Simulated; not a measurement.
# MnO (Manganosite, Fm-3m): cost and accuracy of phonon frequencies, part 2 of 2

Aim: how much do the phonons of MnO (Manganosite, Fm-3m) hang on the functional and the potentials, and what does each cost?

DFT PBEsol+U, scalar-relativistic, plane waves, PAW (the session's first sound run).

So far, highest optical mode at the zone centre (no LO-TO term) (cm⁻¹): step 12 (phonons at this level, level PBEsol, PAW) 431.

### 14. Phonons at this level, U eff Mn: 3.9 eV, level LDA+U, PAW

File input.yaml:

```yaml
crystal:
  lattice:
    - [2.2100009919, 0.0, -2.2100009919]
    - [2.2100009919, -2.2100009919, 0.0]
    - [-2.1433362424, -2.1433362424, -4.3533372343]
  atoms:
    - { symbol: Mn, position: [0.0, 0.5, 0.5], spin: -4.58 }
    - { symbol: Mn, position: [0.0, 0.0, 0.0], spin: 4.58 }
    - { symbol: O, position: [0.5, 0.25, 0.75] }
    - { symbol: O, position: [0.5, 0.75, 0.25] }
kpoints:
  mp_grid: { grid: [12, 12, 12] }
hamiltonian:
  xc: lda
  hubbard: { sites: [{ species: Mn, l: d, u_eff: 3.9 }] }
scf:
  occupations: { method: gaussian, width: 0.02 }
  convergence: { dr2_threshold: 1.0e-10 }
output:
  eigenvalues: true
  populations: true
magnetization:
  spin_polarized: true
phonons:
  method: dfpt
  dielectric: true
  rigid_motions: translations
  raman: true
```

Run with:

```sh
> dft run input.yaml --threads 4 --pin off --max-ram 16384MiB --backend cpu --events-out ev --progress --plain --runs-dir out
```

Wall time 0.02 s (4 threads of Arm Neoverse V1, shared host); peak memory 0.031 GiB.

The input was rejected at the start.

The program's message: “Error: dielectric.raman / phonons.raman: true with hamiltonian.hubbard — the second order of the response to a field, which gives the Raman tensors, holds no Hubbard term; remove raman, or drop the hu …”

### 15. Phonons at this level, U eff Mn: 3.9 eV, level LDA+U, PAW (run 2)

input.yaml, as its differences from that of step 14:

```diff
@@ -27,2 +27 @@
   rigid_motions: translations
-  raman: true
```

Elapsed: 11 min, on 4 threads; peak memory 5.4 GiB.

The highest optical mode at the zone centre (no LO-TO term) is 488.6 cm⁻¹, +13.4 cm⁻¹ against the base run, at a volume -4.0 % from the base. Acoustic zeros apart, the lowest mode solved is real, 137 cm⁻¹.

### 16. Relaxation at the next level, level PBE+U, PAW, U eff Mn: 3.9 eV

PBE is the common GGA; it tends to give cells a little large. The cell is relaxed at this level first, starting from the base cell; the level goes from PBEsol+U, PAW to PBE+U, PAW.

This step: DFT PBE+U, scalar-relativistic, plane waves, PAW.

File input.yaml:

```yaml
crystal:
  lattice:
    - [2.2394078322, 0.0, -2.2394078322]
    - [2.2394078322, -2.2394078322, 0.0]
    - [-2.1749729704, -2.1749729704, -4.4143808027]
  atoms:
    - { symbol: Mn, position: [0.0, 0.5, 0.5], spin: -4.64 }
    - { symbol: Mn, position: [0.0, 0.0, 0.0], spin: 4.64 }
    - { symbol: O, position: [0.5, 0.25, 0.75] }
    - { symbol: O, position: [0.5, 0.75, 0.25] }
kpoints:
  mp_grid: { grid: [12, 12, 12] }
hamiltonian:
  xc: pbe
  hubbard: { sites: [{ species: Mn, l: d, u_eff: 3.9 }] }
scf:
  occupations: { method: gaussian, width: 0.02 }
output:
  forces: true
  stress: true
  eigenvalues: true
  populations: true
magnetization:
  spin_polarized: true
relax:
  adjacent_minimum: "off"
  f_tol: 0.001
  max_steps: 60
  cell: { stress_tol: 0.01 }
```

It took 44 s on 4 threads; peak memory 0.8 GiB; 2.8 min of CPU time.

The steps of the relaxation:

```
step  energy less that of the first step (eV)  largest force component (eV/Å)  pressure (GPa)  volume (Å³)
   1                                   0.0000                          0.0000            6.45        43.95
   2                                  -0.0279                          0.0000            1.54        45.30
   3                                  -0.0285                          0.0000            0.08        45.74
   4                                  -0.0284                          0.0000            0.00        45.76
   5                                  -0.0284                          0.0000            0.00        45.76
  6*                                  -0.0368                          0.0000            0.28        45.76
   7                                  -0.0366                          0.0000            0.01        45.85
   8                                  -0.0365                          0.0000            0.00        45.85
  9*                                  -0.0369                          0.0000            0.00        45.85
```

Relaxation steps marked * repeat the geometry before them on a plane-wave basis chosen anew for their cell, so energy and pressure can jump there.

The run keeps the 12 symmetry operations that it works with, so distortions that break them were not tested.

```
conventional cell, symmetrised  before  after  change
                         a (Å)   3.167  3.209  +1.3 %
                         b (Å)   3.167  3.209  +1.3 %
                         c (Å)   7.590  7.711  +1.6 %
              volume (Å³/atom)   10.99  11.46  +4.3 %
```

Final coordinates:

```xyz
4
Lattice="2.2693 0.0000 -2.2693 2.2693 -2.2693 0.0000 -2.2115 -2.2115 -4.4808" Properties=species:S:1:pos:R:3 pbc="T T T"
Mn    0.0289   -2.2404   -2.2404
Mn    0.0000    0.0000    0.0000
O     0.0433   -2.2260   -4.4952
O     2.2837   -2.2548   -2.2548
```

The volume is 11.46 Å³/atom, +4.3 % against the base level.

The cell grew by 4.3 % in volume.

### 17. Phonons at this level, U eff Mn: 3.9 eV, level PBE+U, PAW

input.yaml, the sections that differ from step 16:

```yaml
crystal:
  lattice:
    - [2.2692771074, 0.0, -2.2692771074]
    - [2.2692771074, -2.2692771074, 0.0]
    - [-2.2115116639, -2.2115116639, -4.4807887713]
  atoms:
    - { symbol: Mn, position: [0.0, 0.5, 0.5], spin: -4.7 }
    - { symbol: Mn, position: [0.0, 0.0, 0.0], spin: 4.7 }
    - { symbol: O, position: [0.5, 0.25, 0.75] }
    - { symbol: O, position: [0.5, 0.75, 0.25] }
scf:
  occupations: { method: gaussian, width: 0.02 }
  convergence: { dr2_threshold: 1.0e-10 }
output:
  eigenvalues: true
  populations: true
phonons:
  method: dfpt
  dielectric: true
  rigid_motions: translations
  raman: true
# kpoints, hamiltonian, magnetization: as in step 16
# relax: removed
```

Wall time 0.03 s (4 threads); peak memory 0.031 GiB.

The input was rejected at the start.

The program's message: “Error: dielectric.raman / phonons.raman: true with hamiltonian.hubbard — the second order of the response to a field, which gives the Raman tensors, holds no Hubbard term; remove raman, or drop the hu …”

### 18. Phonons at this level, U eff Mn: 3.9 eV, level PBE+U, PAW (run 2)

input.yaml, as its differences from that of step 17:

```diff
@@ -27,2 +27 @@
   rigid_motions: translations
-  raman: true
```

Wall time 14 min (4 threads); peak memory 6.3 GiB; 56 min of CPU time.

Without the LO-TO term. Patterns of degenerate modes are one choice out of their space. Modes at Γ, with each element's share of the kinetic energy:

```
mode  frequency (cm⁻¹)  Mn %  O %
   1               0.0    77   23
   2               0.0    77   23
   3               0.0    77   23
   4             126.5   100    0
   5             126.5   100    0
   6             217.3    23   77
   7             217.3    23   77
   8             226.4     0  100
   9             226.4     0  100
  10             252.9    23   77
  11             285.1   100    0
  12             463.8     0  100
```

Displacements in mode 5 (126.5 cm⁻¹), the largest set to 1:
```
Mn1  0.35 -1.00  0.65
Mn2 -0.35  1.00 -0.65
O3   0.00  0.00  0.00
O4   0.00  0.00  0.00
```

Displacements in mode 10 (252.9 cm⁻¹), the largest set to 1:
```
Mn1 -0.29 -0.29 -0.29
Mn2 -0.29 -0.29 -0.29
O3   1.00  1.00  1.00
O4   1.00  1.00  1.00
```

The highest optical mode at the zone centre (no LO-TO term) is 463.8 cm⁻¹, -11.4 cm⁻¹ against the base run, at a volume +4.3 % from the base. Acoustic zeros apart, the lowest mode solved is real, 126 cm⁻¹.

### 19. The series together

Times are for 4 threads of Arm Neoverse V1, shared host. Results by setting:

```
no.          level  highest optical mode at the zone centre (no LO-TO term) (cm⁻¹)  volume per atom (Å³)  lowest optical zone-centre mode (cm⁻¹)     time  memory (GiB)
  1  PBEsol+U, PAW                                                           475.2                 10.99                                   133.5   12 min           5.9
  2    PBEsol, PAW                                                           431.0                 10.38                                   20.08  6.1 min           4.6
  3     LDA+U, PAW                                                           488.6                 10.55                                   136.7   11 min           5.4
  4     PBE+U, PAW                                                           463.8                 11.46                                   126.5   14 min           6.3
```

### 20. Outcome

```json
{"highest optical mode at the zone centre (no LO-TO term), PBEsol+U, PAW": "475 cm⁻¹", "highest optical mode at the zone centre (no LO-TO term), PBEsol, PAW": "431 cm⁻¹", "highest optical mode at the zone centre (no LO-TO term), LDA+U, PAW": "489 cm⁻¹", "highest optical mode at the zone centre (no LO-TO term), PBE+U, PAW": "464 cm⁻¹"}
```

Across the rungs the highest optical mode at the zone centre (no LO-TO term) spans 431 cm⁻¹ (PBEsol, PAW) to 489 cm⁻¹ (LDA+U, PAW), a spread of 12.1 % of the base value, while the cell spans 10.38 (PBEsol, PAW) to 11.46 Å³/atom (PBE+U, PAW). The phonon runs cost from 24 min (PBEsol, PAW) to 56 min (PBE+U, PAW) of CPU time. The lowest optical mode at Γ spans 20 cm⁻¹ (PBEsol, PAW) to 137 cm⁻¹ (LDA+U, PAW). The magnetic order is imposed (antiferromagnetic, q = (0.5, 0.5, 0.5), in the reciprocal basis of the primitive cell) and the runs use its cell of 4 atoms, a multiple of the chemical cell, so that Γ here also holds zone-boundary modes of the chemical cell; it can lower the symmetry of the database entry. The magnetic state is the one that the run reached from its starting moments; a lower one was not ruled out. These are harmonic frequencies at zero temperature: anharmonic shifts, linewidths and thermal expansion are left out.

[Logs are printed without paths, hosts, clocks, repeated set-up lines and the standing remarks that a program may print on its own settings, such as how far it seeks lower states.]

[Hosts, paths, dates, database ids (printed as entryN), source tags and the programs' standing remarks are cut or masked in the printed files.]
